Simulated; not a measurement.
# Band gap of CaF2 (Fluorite) from density functionals to GW

Wanted: a ladder of band gaps for CaF2 (Fluorite), from density functionals to G0W0.

Program: an electronic-structure code. Level of theory: density functionals, hybrids and G0W0, plane waves, PAW. Results are calculated unless marked as measured.

This is a report of a sequence of runs, with most program output left out.

In doubt: masses and optical values from hybrid runs of this build are listed as unsure (step 9), which bears on the screening that GW takes from such a start.

### Step 1. Set-up

The structure is cubic, space group Fm-3m (No. 225). Conventional cell: a = 5.462 Å, b = 5.462 Å, c = 5.462 Å, α = 90.00°, β = 90.00°, γ = 90.00°. Nearest to Ca lie 8 F at 2.37 Å. F has 4 Ca at 2.37 Å nearest. Farther neighbours and most contacts between anions are not listed.

Structure file:

```cif
data_structure
_symmetry_space_group_name_H-M 'Fm-3m'
_symmetry_Int_Tables_number 225
_cell_length_a 5.4620
_cell_length_b 5.4620
_cell_length_c 5.4620
_cell_angle_alpha 90.000
_cell_angle_beta 90.000
_cell_angle_gamma 90.000
_cell_volume 162.95
loop_
_atom_site_label
_atom_site_type_symbol
_atom_site_symmetry_multiplicity
_atom_site_Wyckoff_symbol
_atom_site_fract_x
_atom_site_fract_y
_atom_site_fract_z
_atom_site_occupancy
Ca1 Ca 4 a 0.00000 0.00000 0.00000 1
F1 F 8 c 0.25000 0.75000 0.75000 1
```

The cell and positions come from the Crystallography Open Database and are kept as given unless a step says otherwise. The default PAW set here is soft_2. Its files were made with PBE.

### Step 2. LDA on the 8×8×8 mesh

This step: DFT, LDA, plane waves, PAW.

input.yaml reads:

```yaml
crystal:
  lattice:
    - [0.0, 2.731, 2.731]
    - [2.731, 0.0, 2.731]
    - [2.731, 2.731, 0.0]
  atoms:
    - { symbol: Ca, position: [0.0, 0.0, 0.0] }
    - { symbol: F, position: [0.25, 0.25, 0.25] }
    - { symbol: F, position: [0.75, 0.75, 0.75] }
kpoints:
  mp_grid: { grid: [8, 8, 8] }
  band_path:
    path:
      - [0.0, 0.0, 0.0]
      - [0.5, 0.0, 0.5]
      - [0.625, 0.25, 0.625]
      - [0.375, 0.375, 0.75]
      - [0.5, 0.5, 0.5]
      - [0.5, 0.25, 0.75]
    npoints: 1
hamiltonian:
  xc: lda
scf:
  occupations: { method: fixed }
  n_extra_bands: 5
output:
  eigenvalues: true
  forces: true
  stress: true
```

Started as:

```bash
> dft run input.yaml --threads 3 --pin off --max-ram 92160MiB --backend cuda --events-out ev --progress --plain --runs-dir out --devices 1 --max-vram 13GiB  # rebuilt from the run's record
```

It took 5.6 s on 1 × NVIDIA H100 80GB HBM3 (shared by 6 runs) with 3 threads of AMD EPYC 7R13 (Zen 3), shared host; peak memory 0.84 GiB; 4.9 s of CPU time.

This step gave:

- pressure: -6.453 GPa
- gap: 6.925 eV
- valence top at: X
- conduction bottom at: Γ
- least direct gap: 7.184 eV

Over mesh and listed points the gap is 6.925 eV, from k = (0.500, 0.000, 0.500) to k = Γ. The least direct gap found is 7.184 eV, at k = Γ. The pressure in this cell is -6 GPa; the cell is kept.

### Step 3. PBE on the 8×8×8 mesh

Levels along a band path and on the mesh show where this functional puts the band edges.

This step: DFT, PBE, plane waves, PAW.

input.yaml reads:

```yaml
crystal:
  lattice:
    - [0.0, 2.731, 2.731]
    - [2.731, 0.0, 2.731]
    - [2.731, 2.731, 0.0]
  atoms:
    - { symbol: Ca, position: [0.0, 0.0, 0.0] }
    - { symbol: F, position: [0.25, 0.25, 0.25] }
    - { symbol: F, position: [0.75, 0.75, 0.75] }
kpoints:
  mp_grid: { grid: [8, 8, 8] }
  band_path:
    path:
      - [[0.0, 0.0, 0.0], [0.5, 0.0, 0.5], [0.625, 0.25, 0.625]]
      - [[0.375, 0.375, 0.75], [0.0, 0.0, 0.0], [0.5, 0.5, 0.5], [0.5, 0.25, 0.75], [0.5, 0.0, 0.5]]
    npoints: 10
hamiltonian:
  xc: pbe
scf:
  occupations: { method: fermi_dirac, width: 0.02 }
  n_extra_bands: 5
output:
  eigenvalues: true
  forces: true
  stress: true
  write_density: true
  write_potential: true
  elf: true
  volumetric_format: npy
```

Run time: 4.5 s. Hardware: 1 × NVIDIA H100 80GB HBM3 (shared by 6 runs) with 3 threads; peak memory 0.92 GiB; 2.6 s of CPU time.

This step gave:

```
pressure             : 2.205 GPa
filled bands         : 12
gap                  : 7.301 eV
valence top at       : X
conduction bottom at : Γ
least direct gap     : 7.555 eV
```

Over mesh and path the gap is 7.301 eV, from k = (0.500, 0.000, 0.500) to k = Γ. The least direct gap found is 7.555 eV, at k = Γ. PBE against LDA: 7.301 − 6.925 = +0.376 eV, with the same mesh, files and cutoff, and both edges at the same k points.

### Step 4. r2SCAN on the 8×8×8 mesh

r2SCAN is a meta-GGA: it depends on the kinetic-energy density as well as on the density and its gradient.

This step: DFT, r2SCAN, plane waves, PAW.

input.yaml reads:

```yaml
crystal:
  lattice:
    - [0.0, 2.731, 2.731]
    - [2.731, 0.0, 2.731]
    - [2.731, 2.731, 0.0]
  atoms:
    - { symbol: Ca, position: [0.0, 0.0, 0.0] }
    - { symbol: F, position: [0.25, 0.25, 0.25] }
    - { symbol: F, position: [0.75, 0.75, 0.75] }
kpoints:
  mp_grid: { grid: [8, 8, 8] }
  band_path:
    path:
      - [0.0, 0.0, 0.0]
      - [0.5, 0.0, 0.5]
      - [0.625, 0.25, 0.625]
      - [0.375, 0.375, 0.75]
      - [0.5, 0.5, 0.5]
      - [0.5, 0.25, 0.75]
    npoints: 1
hamiltonian:
  xc: r2scan
scf:
  occupations: { method: fixed }
  n_extra_bands: 5
output:
  eigenvalues: true
  forces: true
  stress: true
```

Elapsed: 11 s, on 1 × NVIDIA H100 80GB HBM3 (shared by 6 runs) with 3 threads; peak memory 0.92 GiB.

Numbers from this step:

```yaml
pressure: -1.093 GPa
gap: 7.957 eV
valence_top_at: X
conduction_bottom_at: Γ
least_direct_gap: 8.215 eV
```

Over mesh and listed points the gap is 7.957 eV, from k = (0.500, 0.000, 0.500) to k = Γ. The least direct gap found is 8.215 eV, at k = Γ. r2SCAN against PBE: 7.957 − 7.301 = +0.656 eV. The runs also differ in plane-wave cutoff (420 eV and 500 eV), so how much of this comes from the functional alone is not known.

### Step 5. HSE06 on the 6×6×6 mesh

HSE06 mixes in a quarter of exact exchange at short range.

This step: DFT, HSE06, plane waves, PAW.

input.yaml: that of step 4 with these lines changed.

```diff
@@ -10,3 +10,3 @@
 kpoints:
-  mp_grid: { grid: [8, 8, 8] }
+  mp_grid: { grid: [6, 6, 6] }
   band_path:
@@ -21,3 +21,3 @@
 hamiltonian:
-  xc: r2scan
+  xc: hse06
 scf:
@@ -27,3 +27 @@
   eigenvalues: true
-  forces: true
-  stress: true
```

Wall time 16 s (1 × NVIDIA H100 80GB HBM3 (shared by 6 runs) with 3 threads); peak memory 1.2 GiB; 12 s of CPU time.

Numbers from this step:

| Quantity | Value |
| --- | --- |
| gap | 9.370 eV |
| valence top at | X |
| conduction bottom at | Γ |
| least direct gap | 9.637 eV |
| exact-exchange fraction | 0.25 |

Over mesh and listed points the gap is 9.370 eV, from k = (0.500, 0.000, 0.500) to k = Γ. The least direct gap found is 9.637 eV, at k = Γ. HSE06 against PBE: 9.370 − 7.301 = +2.069 eV. The runs also differ in mesh (8×8×8 and 6×6×6), so how much of this comes from the functional alone is not known.

### Step 6. PBE0 on the 6×6×6 mesh

PBE0 mixes in a quarter of exact exchange at all distances.

This step: DFT, PBE0, plane waves, PAW.

input.yaml: that of step 5 with these lines changed.

```diff
@@ -21,3 +21,3 @@
 hamiltonian:
-  xc: hse06
+  xc: pbe0
 scf:
```

Wall time 14 s (1 × NVIDIA H100 80GB HBM3 (shared by 6 runs) with 3 threads); peak memory 1.2 GiB.

This step gave:

```
gap                     : 10.13 eV
valence top at          : X
conduction bottom at    : Γ
least direct gap        : 10.40 eV
exact-exchange fraction : 0.25
```

Over mesh and listed points the gap is 10.134 eV, from k = (0.500, 0.000, 0.500) to k = Γ. The least direct gap found is 10.401 eV, at k = Γ. PBE0 against HSE06: 10.134 − 9.370 = +0.764 eV, with the same mesh, files and cutoff, and both edges at the same k points.

### Step 7. DDH-PBE0 on the 6×6×6 mesh

The input asks for a share of exact exchange of one over the crystal's ε∞, which the program works out first.

This step: DFT, dielectric-dependent PBE0 (fraction 1/eps_inf of PBE), plane waves, PAW.

input.yaml: that of step 6 with these lines changed.

```diff
@@ -9,2 +9,3 @@
     - { symbol: F, position: [0.75, 0.75, 0.75] }
+  host: atoms
 kpoints:
@@ -21,3 +22,6 @@
 hamiltonian:
-  xc: pbe0
+  xc:
+    exchange: pbe
+    correlation: pbe
+    exx: { coeff: inverse_dielectric }
 scf:
```

The job ended after 15 s (1 × NVIDIA H100 80GB HBM3 (shared by 6 runs) with 3 threads; peak memory 1.3 GiB).

Numbers from this step:

| Quantity | Value |
| --- | --- |
| gap | 12.34 eV |
| valence top at | X |
| conduction bottom at | Γ |
| least direct gap | 12.61 eV |
| exact-exchange fraction | 0.4383 |

Over mesh and listed points the gap is 12.335 eV, from k = (0.500, 0.000, 0.500) to k = Γ. The least direct gap found is 12.610 eV, at k = Γ. DDH-PBE0 against PBE0: 12.335 − 10.134 = +2.201 eV, with the same mesh, files and cutoff, and both edges at the same k points.

### Step 8. G0W0@PBE, 6×6×6 mesh, 261 empty bands, screening to 200 eV

G0W0 replaces the xc potential by a self-energy built once from the orbitals of the start. Levels are corrected in the window of bands that the input names, at points of the mesh.

This step: G0W0 on PBE, plane waves, PAW.

input.yaml reads:

```yaml
crystal:
  lattice:
    - [0.0, 2.731, 2.731]
    - [2.731, 0.0, 2.731]
    - [2.731, 2.731, 0.0]
  atoms:
    - { symbol: Ca, position: [0.0, 0.0, 0.0] }
    - { symbol: F, position: [0.25, 0.25, 0.25] }
    - { symbol: F, position: [0.75, 0.75, 0.75] }
kpoints:
  mp_grid: { grid: [6, 6, 6] }
hamiltonian:
  xc: pbe
scf:
  occupations: { method: fixed }
gw:
  n_empty_bands: 261
  ecut_chi: 200.0
  qp_bands: [v2, c2]
  qp_kpoints: band_edges
  screening: { model: contour_deformation }
```

Wall time 12 s (1 × NVIDIA H100 80GB HBM3 (shared by 6 runs) with 3 threads); peak memory 1.3 GiB; 14 s of CPU time.

Numbers from this step:

- bands summed: 273
- RPA ε∞ on this mesh (eigenvalues): 2.189, 2.189, 2.189
- plane waves in the screening matrix: 259
- G0W0 gap over the corrected points: 10.52 eV
- k of the valence top: 0, -0.5, -0.5
- k of the conduction bottom: 0, 0, 0
- starting gap on the mesh: 7.301 eV
- Z at the valence top: 0.7905
- Z at the conduction bottom: 0.8833
- least direct G0W0 gap over the corrected points: 10.81 eV

Over all 16 irreducible mesh points the G0W0 gap is 10.516 eV, from k = (0.000, -0.500, -0.500) to k = Γ. The PBE gap of this run on the mesh is 7.301 eV. The two states that bound the G0W0 gap lie that far apart at the start, so the correction of the gap is 10.516 − 7.301 = +3.215 eV.

### Step 9. G0W0@HSE06, 6×6×6 mesh, 121 empty bands, screening to 120 eV

This step: G0W0 on HSE06, plane waves, PAW.

input.yaml: that of step 8 with these lines changed.

```diff
@@ -12,3 +12,3 @@
 hamiltonian:
-  xc: pbe
+  xc: hse06
 scf:
@@ -16,4 +16,4 @@
 gw:
-  n_empty_bands: 261
-  ecut_chi: 200.0
+  n_empty_bands: 121
+  ecut_chi: 120
   qp_bands: [v2, c2]
```

Wall time 27 s (1 × NVIDIA H100 80GB HBM3 (shared by 6 runs) with 3 threads); peak memory 1.4 GiB.

Numbers from this step:

```
bands summed                                    : 133
RPA ε∞ on this mesh (eigenvalues)               : 1.938, 1.938, 1.938
plane waves in the screening matrix             : 113
G0W0 gap over the corrected points              : 11.30 eV
k of the valence top                            : 0, -0.5, -0.5
k of the conduction bottom                      : 0, 0, 0
starting gap on the mesh                        : 9.370 eV
Z at the valence top                            : 0.8302
Z at the conduction bottom                      : 0.9062
least direct G0W0 gap over the corrected points : 11.62 eV
```

Over 15 of 16 irreducible mesh points the G0W0 gap is 11.302 eV, from k = (0.000, -0.500, -0.500) to k = Γ. The HSE06 gap of this run on the mesh is 9.370 eV. The two states that bound the G0W0 gap lie that far apart at the start, so the correction of the gap is 11.302 − 9.370 = +1.932 eV. G0W0@HSE06 against G0W0@PBE with 133 bands (a further run, in the table below): 11.302 − 10.338 = +0.964 eV, with the same mesh, files and cutoffs, and both edges at the same k points.

### Step 10. G0W0@LDA, 6×6×6 mesh, 121 empty bands, screening to 120 eV

This step: G0W0 on LDA, plane waves, PAW.

input.yaml: that of step 9 with these lines changed.

```diff
@@ -12,3 +12,3 @@
 hamiltonian:
-  xc: hse06
+  xc: lda
 scf:
```

Wall time 15 s (1 × NVIDIA H100 80GB HBM3 (shared by 6 runs) with 3 threads); peak memory 1.1 GiB.

This step gave:

* bands summed: 133
* RPA ε∞ on this mesh (eigenvalues): 2.256, 2.256, 2.256
* plane waves in the screening matrix: 113
* G0W0 gap over the corrected points: 10.36 eV
* k of the valence top: 0, -0.5, -0.5
* k of the conduction bottom: 0, 0, 0
* starting gap on the mesh: 6.925 eV
* Z at the valence top: 0.7900
* Z at the conduction bottom: 0.8809
* least direct G0W0 gap over the corrected points: 10.66 eV

Over all 16 irreducible mesh points the G0W0 gap is 10.364 eV, from k = (0.000, -0.500, -0.500) to k = Γ. The LDA gap of this run on the mesh is 6.925 eV. The two states that bound the G0W0 gap lie that far apart at the start, so the correction of the gap is 10.364 − 6.925 = +3.439 eV. G0W0@LDA against G0W0@HSE06 with 133 bands: 10.364 − 11.302 = −0.938 eV, with the same mesh, files and cutoffs, and both edges at the same k points. The program marks 12 of the 64 corrected levels as in doubt (energies apart), neither edge state among them.

### Step 11. Gap and time by level

Each gap is the least one over the points named; times are wall times on shared hosts, not benchmarks. A G0W0 time includes the run's own self-consistent start. Runs with listed points see these and the mesh alone, so an edge that moves elsewhere is missed. Rows marked * are further runs, not shown as steps, whose inputs differ from the G0W0 step on the same start in the columns given; solver thresholds can differ too. Symmetry makes (0.500, 0.000, 0.500) and (0.000, -0.500, -0.500) one point.

| level | mesh | files, cutoff | bands summed, screening | points | gap (eV) | valence top | conduction bottom | least direct gap (eV) | time |
| --- | --- | --- | --- | --- | --- | --- | --- | --- | --- |
| LDA | 8×8×8 | soft_2 PAW, 420 eV | - | mesh and listed points | 6.925 | (0.500, 0.000, 0.500) | Γ | 7.184 | 5.6 s |
| PBE | 8×8×8 | soft_2 PAW, 420 eV | - | mesh and path | 7.301 | (0.500, 0.000, 0.500) | Γ | 7.555 | 4.5 s |
| r2SCAN | 8×8×8 | soft_2 PAW, 500 eV | - | mesh and listed points | 7.957 | (0.500, 0.000, 0.500) | Γ | 8.215 | 11 s |
| HSE06 | 6×6×6 | soft_2 PAW, 420 eV | - | mesh and listed points | 9.370 | (0.500, 0.000, 0.500) | Γ | 9.637 | 16 s |
| PBE0 | 6×6×6 | soft_2 PAW, 420 eV | - | mesh and listed points | 10.134 | (0.500, 0.000, 0.500) | Γ | 10.401 | 14 s |
| DDH-PBE0 | 6×6×6 | soft_2 PAW, 420 eV | - | mesh and listed points | 12.335 | (0.500, 0.000, 0.500) | Γ | 12.610 | 15 s |
| G0W0@PBE* | 6×6×6 | soft_2 PAW, 420 eV | 54, 60 eV | all 16 irreducible mesh points | 10.435 | (0.000, -0.500, -0.500) | Γ | 10.734 | 8.6 s |
| G0W0@PBE* | 6×6×6 | soft_2 PAW, 420 eV | 133, 120 eV | all 16 irreducible mesh points | 10.338 | (0.000, -0.500, -0.500) | Γ | 10.642 | 13 s |
| G0W0@PBE | 6×6×6 | soft_2 PAW, 420 eV | 273, 200 eV | all 16 irreducible mesh points | 10.516 | (0.000, -0.500, -0.500) | Γ | 10.815 | 12 s |
| G0W0@PBE* | 4×4×4 | soft_2 PAW, 420 eV | 133, 120 eV | all 8 irreducible mesh points | 10.345 | (0.000, -0.500, -0.500) | Γ | 10.650 | 6.7 s |
| G0W0@HSE06 | 6×6×6 | soft_2 PAW, 420 eV | 133, 120 eV | 15 of 16 irreducible mesh points | 11.302 | (0.000, -0.500, -0.500) | Γ | 11.617 | 27 s |
| G0W0@LDA | 6×6×6 | soft_2 PAW, 420 eV | 133, 120 eV | all 16 irreducible mesh points | 10.364 | (0.000, -0.500, -0.500) | Γ | 10.662 | 15 s |

### Step 12. Results

```yaml
lda_over_mesh_and_listed_points: 6.925 eV
pbe_over_mesh_and_path: 7.301 eV
r2scan_over_mesh_and_listed_points: 7.957 eV
hse06_over_mesh_and_listed_points: 9.370 eV
pbe0_over_mesh_and_listed_points: 10.134 eV
ddh_pbe0_over_mesh_and_listed_points: 12.335 eV
g0w0_pbe_273_bands_6x6x6_over_all_16_irreducible_mesh_points: 10.516 eV
g0w0_hse06_over_15_of_16_irreducible_mesh_points: 11.302 eV
g0w0_lda_over_all_16_irreducible_mesh_points: 10.364 eV
known_limits: finite bands, screening cutoff and k mesh; no spin-orbit coupling in G0W0
```

What this shows: The rows run from 6.925 eV (LDA) to 12.335 eV (DDH-PBE0). They differ in mesh, plane-wave cutoff, bands and screening cutoff of G0W0 and the points over which the gap was sought as well as in level, so only pairs that share these are like for like. PBE against LDA: 7.301 − 6.925 = +0.376 eV, with the same mesh, files and cutoff, and both edges at the same k points. PBE0 against HSE06: 10.134 − 9.370 = +0.764 eV, with the same mesh, files and cutoff, and both edges at the same k points. DDH-PBE0 against PBE0: 12.335 − 10.134 = +2.201 eV, with the same mesh, files and cutoff, and both edges at the same k points. G0W0@HSE06 against G0W0@PBE with 133 bands: 11.302 − 10.338 = +0.964 eV, with the same mesh, files and cutoffs, and both edges at the same k points. G0W0@LDA against G0W0@HSE06 with 133 bands: 10.364 − 11.302 = −0.938 eV, with the same mesh, files and cutoffs, and both edges at the same k points. The dielectric-dependent hybrid took 0.438 of exact exchange, against 0.25 in PBE0. G0W0@PBE (273 bands, 6×6×6) moves the gap of its own start on the mesh by 10.516 − 7.301 = +3.215 eV, between the same two levels. Both edges that PBE shows over mesh and path lie at k points where levels were corrected. Levels at other points were not corrected, so a lower G0W0 gap elsewhere in the zone is not ruled out. G0W0@HSE06 moves the gap of its own start on the mesh by 11.302 − 9.370 = +1.932 eV, between the same two levels. Both edges that HSE06 shows over mesh and listed points lie at k points where levels were corrected. Levels at other points were not corrected, so a lower G0W0 gap elsewhere in the zone is not ruled out. G0W0@LDA moves the gap of its own start on the mesh by 10.364 − 6.925 = +3.439 eV, between the same two levels. Both edges that LDA shows over mesh and listed points lie at k points where levels were corrected. Levels at other points were not corrected, so a lower G0W0 gap elsewhere in the zone is not ruled out. For G0W0@PBE: from 54 bands and 60 eV to 273 bands and 200 eV the gap moves by 10.516 − 10.435 = +0.081 eV (rung by rung 10.435, 10.338, 10.516 eV); bands and screening cutoff rise together, so their parts are not told apart. The gap turns back along the series (10.435, 10.338, 10.516 eV), so no line is drawn and the limit is not known. The other G0W0 rows are shown at one basis each (133 bands), so their distance from the limit is not known here. With the 4×4×4 mesh in place of the 6×6×6 mesh and all else as in the G0W0@PBE row with 133 bands, the gap differs by 10.345 − 10.338 = +0.007 eV, and that of the start by 7.301 − 7.301 = +0.000 eV. For G0W0@LDA: the program marks 12 of the 64 corrected levels as in doubt (energies apart), neither edge state among them. The G0W0 runs are scalar-relativistic. G0W0@PBE runs of this series with other atomic data on the same mesh, not shown as steps, give 10.334 eV (hard PAW, 1050 eV, 133 bands, screening to 120 eV; the table's row with the same empty bands and screening cutoff has 10.338 eV); where bands and cutoffs differ too, the part of the files is not isolated.

[Paths, hosts, dates, memory and timing lines, banners, echoed tables and standing remarks are left out of the program output.]

[Logs are printed without paths, hosts, clocks, repeated set-up lines and the standing remarks that a program may print on its own settings, such as how far it seeks lower states.]

[Runs of the session that timed out or met a known fault of the program may be left out.]

[Cells called generated may have been cut or substituted from an entry of the Crystallography Open Database or the Materials Project.]

[Hosts, paths, dates, database ids (printed as entryN), source tags and the programs' standing remarks are cut or masked in the printed files.]

[Where an RPA ε∞ is given, it is that of the G0W0 mesh and is not shown converged in it. Names of k-points follow the symmetry that the program found, which can be lower than the space group named. Band edges on a path are those of the sampled points; other points can move an edge, and change direct to indirect where valleys lie close.]

[Hybrid gaps are those of their k-mesh and are not shown converged in it.]
